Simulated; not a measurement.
# The substitutional impurity Sn_Li in LiF (Fm-3m) at charge +1

How does the lattice of LiF (Fm-3m) respond to Sn_Li at charge +1, and which states lie at the filling edge? The model is a cell of 54 host atoms with 1 Li taken out and 1 Sn put in.

Program: an electronic-structure code. Level of theory: plane-wave PAW DFT, PBEsol; relaxation and single points of a defect supercell at fixed charge in a uniform background. Results are calculated unless marked as measured.

## Step 1: The starting structure

The cell holds 54 atoms: 26 Li, 27 F and 1 Sn. Its edges and angles: a = 8.499 Å, b = 8.499 Å, c = 8.499 Å, α = 60.0°, β = 60.0°, γ = 60.0°. It derives from LiF (space group Fm-3m). Nearest the centre at fractional (0.667, 0.667, 0.333): Sn51 at 0.00 Å, F28 at 2.00 Å, F34 at 2.00 Å, F32 at 2.00 Å, F44 at 2.00 Å, F46 at 2.00 Å, F50 at 2.00 Å, Li13 at 2.83 Å. The cell carries charge +1.

Structure file:

```xyz
54
Lattice="0.0000 6.0099 6.0099 6.0099 0.0000 6.0099 6.0099 6.0099 0.0000" Properties=species:S:1:pos:R:3 pbc="T T T"
Li    0.0000    0.0000    0.0000
F     2.0033    2.0033    2.0033
Li    2.0033    2.0033    0.0000
F     4.0066    4.0066    2.0033
Li    4.0066    4.0066    0.0000
F     6.0099    6.0099    2.0033
Li    2.0033    0.0000    2.0033
F     4.0066    2.0033    4.0066
Li    4.0066    2.0033    2.0033
F     6.0099    4.0066    4.0066
Li    6.0099    4.0066    2.0033
F     8.0132    6.0099    4.0066
Li    4.0066    0.0000    4.0066
F     6.0099    2.0033    6.0099
Li    6.0099    2.0033    4.0066
F     8.0132    4.0066    6.0099
Li    8.0132    4.0066    4.0066
F    10.0165    6.0099    6.0099
Li    0.0000    2.0033    2.0033
F     2.0033    4.0066    4.0066
Li    2.0033    4.0066    2.0033
F     4.0066    6.0099    4.0066
Li    4.0066    6.0099    2.0033
F     6.0099    8.0132    4.0066
Li    2.0033    2.0033    4.0066
F     4.0066    4.0066    6.0099
Li    4.0066    4.0066    4.0066
F     6.0099    6.0099    6.0099
Li    6.0099    6.0099    4.0066
F     8.0132    8.0132    6.0099
Li    4.0066    2.0033    6.0099
F     6.0099    4.0066    8.0132
Li    6.0099    4.0066    6.0099
F     8.0132    6.0099    8.0132
Li    8.0132    6.0099    6.0099
F    10.0165    8.0132    8.0132
Li    0.0000    4.0066    4.0066
F     2.0033    6.0099    6.0099
Li    2.0033    6.0099    4.0066
F     4.0066    8.0132    6.0099
Li    4.0066    8.0132    4.0066
F     6.0099   10.0165    6.0099
Li    2.0033    4.0066    6.0099
F     4.0066    6.0099    8.0132
Li    4.0066    6.0099    6.0099
F     6.0099    8.0132    8.0132
Li    6.0099    8.0132    6.0099
F     8.0132   10.0165    8.0132
Li    4.0066    4.0066    8.0132
F     6.0099    6.0099   10.0165
Sn    6.0099    6.0099    8.0132
F     8.0132    8.0132   10.0165
Li    8.0132    8.0132    8.0132
F    10.0165   10.0165   10.0165
```

Screening for the image-charge correction: ε∞ = 2.09, ε0 = 9.46, from a response run on this crystal (DFPT, PBEsol) at that run's own cell.

The cell's shortest repeat is 8.5 Å.

## Step 2: Relaxing the atoms, PBEsol

Each atom starts 0.05 Å or so off its site in a random direction: a symmetric start keeps its symmetry, and would miss off-centre moves and Jahn–Teller distortions. Forces are taken at one point at (¼, ¼, ¼). The cell holds 1 electron fewer than the neutral one, with a uniform background that keeps it neutral on the whole.

The input, qp1.relax/input.yaml:

```yaml
crystal:
  lattice:
    - [0.0, 2.00329385, 2.00329385]
    - [2.00329385, 0.0, 2.00329385]
    - [2.00329385, 2.00329385, 0.0]
  atoms:
    - { symbol: Li, position: [0.0, 0.0, 0.0] }
    - { symbol: F, position: [0.5, 0.5, 0.5] }
  supercell: [3, 3, 3]
  defects: [{ substitution: { at: 50, symbol: Sn } }]
total_charge: 1
basis:
  ecutwfc: 420
  xc_grid: 2
hamiltonian:
  xc: pbesol
  pseudopotentials: { kind: paw, paw: { folder: soft_1 }, xc_functional: pbe }
kpoints:
  mp_grid: { grid: [1, 1, 1], shift: [0.25, 0.25, 0.25] }
scf:
  occupations: { method: fixed }
  max_iter: 80
output:
  forces: true
  charged_corrections: { epsilon: 2.09, static_epsilon: 9.46 }
relax:
  f_tol: 0.02
  max_steps: 80
  random_displacement: { amplitude: 0.05, seed: 922 }
checkpoint:
  write: "../qp1.relax.run"
  compress: false
  write_wavefunctions: true
  write_every: 100000
```

Run with:

```sh
$ dft run input.yaml --threads 4 --pin off --max-ram 7536MiB --backend cpu --events-out ev --progress --plain --runs-dir out
```

Numbers of over 12 decimals in the logs are rounded to 6 here.

Log:

```text
[... repeated set-up lines and file paths are left out, and long positions are rounded to six places ...]
Engine: dft, aarch64-unknown-linux-gnu
Pseudopotentials: kind: paw
Pseudopotential: Li, paw, valence charge 3, recommended cutoff 420 eV (normal), soft_1/Li.paw
Pseudopotential: F, paw, valence charge 7, recommended cutoff 420 eV (normal), soft_1/F.paw
Pseudopotential: Sn, paw, valence charge 14, recommended cutoff 420 eV (normal), soft_1/Sn.paw
Functional definition: PBEsol
  exchange = pbesol_x
  correlation = pbesol_c
Crystal: 54 atoms, lattice volume = 434.138 Å³
Basis set: ecut = 420 eV, 8441 PW (Γ), exchange–correlation on 120×120×120 points (8 copies of the dense FFT grid, shifted against one another)
Bands: 194, of which v1, the nominal top of the filled ones, is band 140 counted from 1 (139 counted from 0)
Symmetry: 1 space group operations
k-points: 1
Non-local potential: Li, projectors of the file, l = 0: 3, l = 1: 2, l = 2: 1
Non-local potential: F, projectors of the file, l = 0: 2, l = 1: 2, l = 2: 1
Non-local potential: Sn, projectors of the file, l = 0: 2, l = 1: 2, l = 2: 2, l = 3: 1
PAW form: soft (Blöchl's): semilocal exchange-correlation on the pseudo side does not see the compensation charge
PAW frozen core: F, regenerated for the run's functional, and the local potential with it (the file was generated under x = pbe(κ = 0.804, μ = 0.219515), c = pbe(β = 0.066725))
PAW frozen core: Sn, regenerated for the run's functional, and the local potential with it (the file was generated under x = pbe(κ = 0.804, μ = 0.219515), c = pbe(β = 0.066725))
PAW one-centre angular grid: Li, 110 points (default); XC on 64 Gauss nodes
PAW one-centre angular grid: F, 110 points (default); XC on 64 Gauss nodes
PAW one-centre angular grid: Sn, 590 points (default); XC on 64 Gauss nodes
Initial density: superposition of atomic densities (chi_scale 0.1, normalization cell, long waves kept (reshape's long-wave potential 0.50 eV rms))
Initial wavefunctions: pseudopotential atomic-orbital guess
Functional: x = pbesol(κ = 0.804, μ = 0.123457), c = pbesol(β = 0.046)
SCF iter   1: F=—  HF=-32922.806093 eV  |F-HF|=—  |Δ(HF+E_count)|=         —  Δρ=7.19e-2  dr2=1.82e1  ethr=3.10e-3  ⟨swp⟩=5.0  Hψ=712  notcnv=0  defer=51
preconditioner: auto → Resta (q_TF=auto, 2.536 Å⁻¹)  ε∞=2.8  [insulator: Δε(μ)=4.033 eV  Ē_g=19.460 eV  n_scr=112 (ndim 8)  ℏωp=26.3 eV  f_vac=0.000  ε∞_Penn≈2.8]
SCF iter   2: F=—  HF=-32920.531591 eV  |F-HF|=—  |Δ(HF+E_count)|=    2.27e0  Δρ=3.69e-2  dr2=3.93e0  ethr=3.10e-3  ⟨swp⟩=3.0  Hψ=323  notcnv=0  defer=50
SCF iter   3: F=—  HF=-32920.749214 eV  |F-HF|=—  |Δ(HF+E_count)|=   2.18e-1  Δρ=1.43e-2  dr2=5.76e-1  ethr=1.40e-3  ⟨swp⟩=3.0  Hψ=319  notcnv=0  defer=52
SCF iter   4: F=—  HF=-32920.706367 eV  |F-HF|=—  |Δ(HF+E_count)|=   4.28e-2  Δρ=2.82e-3  dr2=2.88e-2  ethr=2.06e-4  ⟨swp⟩=2.0  Hψ=286  notcnv=0  defer=52
SCF iter   5: F=—  HF=-32920.719023 eV  |F-HF|=—  |Δ(HF+E_count)|=   1.27e-2  Δρ=9.42e-4  dr2=2.14e-3  ethr=1.03e-5  ⟨swp⟩=2.0  Hψ=258  notcnv=0  defer=52
SCF iter   6: F=—  HF=-32920.721702 eV  |F-HF|=—  |Δ(HF+E_count)|=   2.68e-3  Δρ=6.43e-4  dr2=9.92e-4  ethr=7.64e-7  ⟨swp⟩=2.0  Hψ=260  notcnv=0  defer=52
SCF iter   7: F=—  HF=-32920.721590 eV  |F-HF|=—  |Δ(HF+E_count)|=   1.12e-4  Δρ=6.21e-5  dr2=9.61e-6  ethr=3.54e-7  ⟨swp⟩=2.0  Hψ=260  notcnv=0  defer=52
SCF iter   8: F=-32920.721604 eV  HF=-32920.721606 eV  |F-HF|=2.24e-6  |Δ(HF+E_count)|=   1.57e-5  Δρ=3.88e-5  dr2=3.68e-6  ethr=3.43e-9  ⟨swp⟩=4.0  Hψ=560  notcnv=0
SCF 1 converged in 8 iterations: F = -32920.721604 eV  dr2 = 3.68e-6
  greatest PAW one-centre occupation: 1.000 electrons in one spin orbital (limit 2), on the Li atom at site 36 (counted from 0), in its partial waves of l = 0
relax step   1: F+E_penalty+E_count = -32920.72160355 eV  Δ(F+E_penalty+E_count) = +0.000e0 eV  max|allowed force component| = 4.274e0 eV/Å  Δτ_max = 0.0000 Å  (8 SCF iters, dr2 threshold 1.00e-5 eV, accepted)
[... the SCF cycles and remarks between the steps are left out from here to the last step ...]
relax step   2: F+E_penalty+E_count = -32923.52222440 eV  Δ(F+E_penalty+E_count) = -2.801e0 eV  max|allowed force component| = 1.065e0 eV/Å  Δτ_max = 0.1565 Å  (6 SCF iters, dr2 threshold 1.00e-4 eV, accepted)
relax step   3: F+E_penalty+E_count = -32923.99946644 eV  Δ(F+E_penalty+E_count) = -4.772e-1 eV  max|allowed force component| = 1.821e-1 eV/Å  Δτ_max = 0.1324 Å  (7 SCF iters, dr2 threshold 7.09e-5 eV, accepted)
relax step   4: F+E_penalty+E_count = -32924.04747122 eV  Δ(F+E_penalty+E_count) = -4.800e-2 eV  max|allowed force component| = 3.809e-2 eV/Å  Δτ_max = 0.0395 Å  (7 SCF iters, dr2 threshold 2.07e-6 eV, accepted)
SCF iter   1: F=—  HF=-32924.047676 eV  |F-HF|=—  |Δ(HF+E_count)|=         —  Δρ=6.01e-4  dr2=1.04e-3  ethr=3.15e-6  ⟨swp⟩=4.0  Hψ=348  notcnv=0  defer=51
SCF iter   2: F=—  HF=-32924.047547 eV  |F-HF|=—  |Δ(HF+E_count)|=   1.29e-4  Δρ=2.71e-4  dr2=1.34e-4  ethr=3.70e-7  ⟨swp⟩=2.0  Hψ=316  notcnv=0  defer=51
SCF iter   3: F=—  HF=-32924.047577 eV  |F-HF|=—  |Δ(HF+E_count)|=   2.94e-5  Δρ=9.31e-5  dr2=2.01e-5  ethr=4.79e-8  ⟨swp⟩=2.0  Hψ=257  notcnv=0  defer=50
SCF iter   4: F=—  HF=-32924.048074 eV  |F-HF|=—  |Δ(HF+E_count)|=   4.98e-4  Δρ=4.36e-5  dr2=5.21e-6  ethr=7.19e-9  ⟨swp⟩=2.0  Hψ=258  notcnv=0  defer=50
SCF iter   5: F=—  HF=-32924.048074 eV  |F-HF|=—  |Δ(HF+E_count)|=   6.57e-7  Δρ=7.39e-6  dr2=1.49e-7  ethr=1.86e-9  ⟨swp⟩=2.0  Hψ=258  notcnv=0  defer=50
SCF iter   6: F=-32924.048074 eV  HF=-32924.048074 eV  |F-HF|=3.86e-8  |Δ(HF+E_count)|=   5.21e-8  Δρ=4.48e-6  dr2=5.24e-8  ethr=3.57e-11  ⟨swp⟩=4.0  Hψ=561  notcnv=0
SCF 5 converged in 6 iterations: F = -32924.048074 eV  dr2 = 5.24e-8
relax step   5: F+E_penalty+E_count = -32924.04807362 eV  Δ(F+E_penalty+E_count) = -6.024e-4 eV  max|allowed force component| = 4.881e-3 eV/Å  Δτ_max = 0.0058 Å  (6 SCF iters, accepted)
NSCF: frozen V_eff on 1 k-points
the band table was solved once a step of the walk had ended and its energy, with any forces and stress, was formed, with the checks that follow a solve (946 applications of the Hamiltonian). They found nothing against the state; [...]
SCF converged after 6 iterations
Free energy (F): -32924.048074 eV
Harris-Foulkes:  -32924.048074 eV  (|F-HF|=3.86e-8)
Internal energy: -32924.048074 eV  (E = F + TS)
E sigma→0 (E₀):  -32924.048074 eV
Fermi energy:    4.841350 eV
--- Per-component energies (eV) ---
  E_band       = -3033.555167
  E_kinetic    = 5977.881221
  E_local      = -18106.235284  (includes V_loc(G=0)·N_el)
  E_nonlocal   = 2008.384829
  E_hartree    = 6431.071288
  E_xc         = -2430.550310
  E_vxc        = -3059.041394  (∫ρ·V_xc dr)
  E_paw        = -10235.768416  (= ΣΔE_a)
  E_vpaw       = -2716.703202  (= ΣTr[D̂ρ^β])
  E_aug_tail   = 0.026079  (compensation charges beyond the density's cutoff)
  E_ewald      = -16570.288271
  E_core_change = 1.430791  (= ΣΔE_core)
  E_smearing   = -0.000000  (= −TS)
  E_closure    = 0.000000  (closes the sum)
  E_deformation_potential = 16.424349  (in the stress; not in F)
  Σ components = -32924.048074   (vs F -32924.048074, Δ=0.00e0)
--- Forces (eV/Å), atoms counted from 1 ---
  atom   1  Li     0.00033189    -0.00008117     0.00088698
  atom   2  F      0.00024989     0.00016469     0.00034465
  [... 25 atoms left out ...]
  atom  28  F      0.00401348     0.00172911    -0.00174457
  [... 3 atoms left out ...]
  atom  32  F      0.00161016    -0.00111972     0.00165971
  [... 1 atom left out ...]
  atom  34  F      0.00091070    -0.00183014    -0.00487951
  atom  35  Li    -0.00096944    -0.00035513     0.00063054
  [... 8 atoms left out ...]
  atom  44  F     -0.00139224     0.00200545     0.00379783
  [... 1 atom left out ...]
  atom  46  F     -0.00151295     0.00069550    -0.00192792
  atom  47  Li     0.00087697    -0.00058846     0.00057194
  [... 2 atoms left out ...]
  atom  50  F     -0.00460197    -0.00185858     0.00077550
  atom  51  Sn     0.00066101     0.00095981     0.00046270
  [... 1 atom left out ...]
  atom  53  Li    -0.00016524     0.00054375    -0.00162319
  [... 1 atom left out ...]
  max |Σ_I F_I| component: 1.04e-4 eV/Å
--- Charged-cell corrections in eV (Makov–Payne, q = +1.000 e, ε = 9.460) ---
  F (periodic)     = -32924.048074  (uncorrected; the corrections below are reported, never added to it)
  E_corr1          = +0.290309  (monopole, q²α_M/2εL)
  F Makov-Payne    = -32923.757764  (F + E_corr1; no measured alignment; for a localised charge, not one spread in a band: unchecked)
  no potential alignment in this run, which stands beside a crystal: run the host's input off dft write-host-input, and read the two finished runs by dft place-levels (neither reads a slab, a wire or a sheet, whose cell leaves a vacuum)
--- Band table (eV) ---
  k-point 0: bands = ["-38.4271", "-38.4120", "-38.4081", "-38.4078", [... 186 left out ...] "18.7342", "18.9971", "18.9981", "19.0715"]
--- Relaxed structure (5 steps of the walk, 5 accepted, 0 SCFs on fresh bases) ---
  F+E_penalty+E_count = -32924.04807362 eV   max|allowed force component| = 4.881e-3 eV/Å
  atoms:
    - { symbol: Li, position: [0.005968, 0.006107, -0.005916] }
    - { symbol: F, position: [0.166717, 0.166869, 0.165877] }
    [... 25 atoms left out ...]
    - { symbol: F, position: [0.480666, 0.480656, 0.518877] }
    [... 3 atoms left out ...]
    - { symbol: F, position: [0.480594, 0.852704, 0.146998] }
    [... 1 atom left out ...]
    - { symbol: F, position: [0.481175, 0.853184, 0.519225] }
    - { symbol: Li, position: [0.317715, 0.666901, 0.682259] }
    [... 8 atoms left out ...]
    - { symbol: F, position: [0.852472, 0.480698, 0.147041] }
    [... 1 atom left out ...]
    - { symbol: F, position: [0.852967, 0.481188, 0.519301] }
    - { symbol: Li, position: [0.666801, 0.317811, 0.682204] }
    [... 2 atoms left out ...]
    - { symbol: F, position: [0.852830, 0.853149, 0.147564] }
    - { symbol: Sn, position: [0.666742, 0.666893, 0.333168] }
    [... 1 atom left out ...]
    - { symbol: Li, position: [0.666916, 0.667094, 0.681986] }
    [... 1 atom left out ...]
```

It took 20 s on 4 threads of Arm Neoverse V1, shared host; peak memory 0.84 GiB.

Relaxation path:

```tsv
step	energy less that of the first step (eV)	largest force component (eV/Å)
1	0.0000	4.2743
2	-2.8006	1.0649
3	-3.2779	0.1821
4	-3.3259	0.0381
5	-3.3265	0.0049
```

The atoms that moved most (Å, from the sites as typed, ahead of the random displacement, the mean shift of all atoms taken out):

```tsv
atom	dx	dy	dz	length
F28	-0.003	-0.002	-0.235	0.235
F32	-0.002	-0.235	-0.002	0.235
F44	-0.234	-0.003	-0.003	0.235
F34	0.234	0.003	0.004	0.234
F46	0.002	0.234	0.003	0.234
F50	0.004	0.003	0.234	0.234
Li37	0.001	-0.095	0.095	0.134
Li21	0.094	-0.095	0.000	0.134
```

The largest force component ends at 0.0049 eV/Å, within the tolerance of 0.02 eV/Å. The energy fell by 3.33 eV, counted from the randomly displaced start.

Neighbours of Sn51 at the end:

```tsv
atom	distance (Å)
F28	2.238
F32	2.238
F44	2.238
F50	2.238
F34	2.238
F46	2.238
Li33	2.966
Li49	2.966
Li45	2.966
Li39	2.966
Li53	2.966
Li15	2.966
Li47	2.967
Li35	2.967
Li9	2.967
Li21	2.967
```

(Continued in part 2 of 2.)

[Logs are printed without paths, hosts, clocks, repeated set-up lines and the standing remarks that a program may print on its own settings, such as how far it seeks lower states.]

[Hosts, paths, dates, database ids (printed as entryN), source tags and the programs' standing remarks are cut or masked in the printed files.]

[A defect's name tells the site on which it was built; relaxed atoms can leave that site.]

[For some hosts the program warned that the k-mesh of the response run may be too coarse for force constants and the static dielectric constant; such warnings are not shown here.]
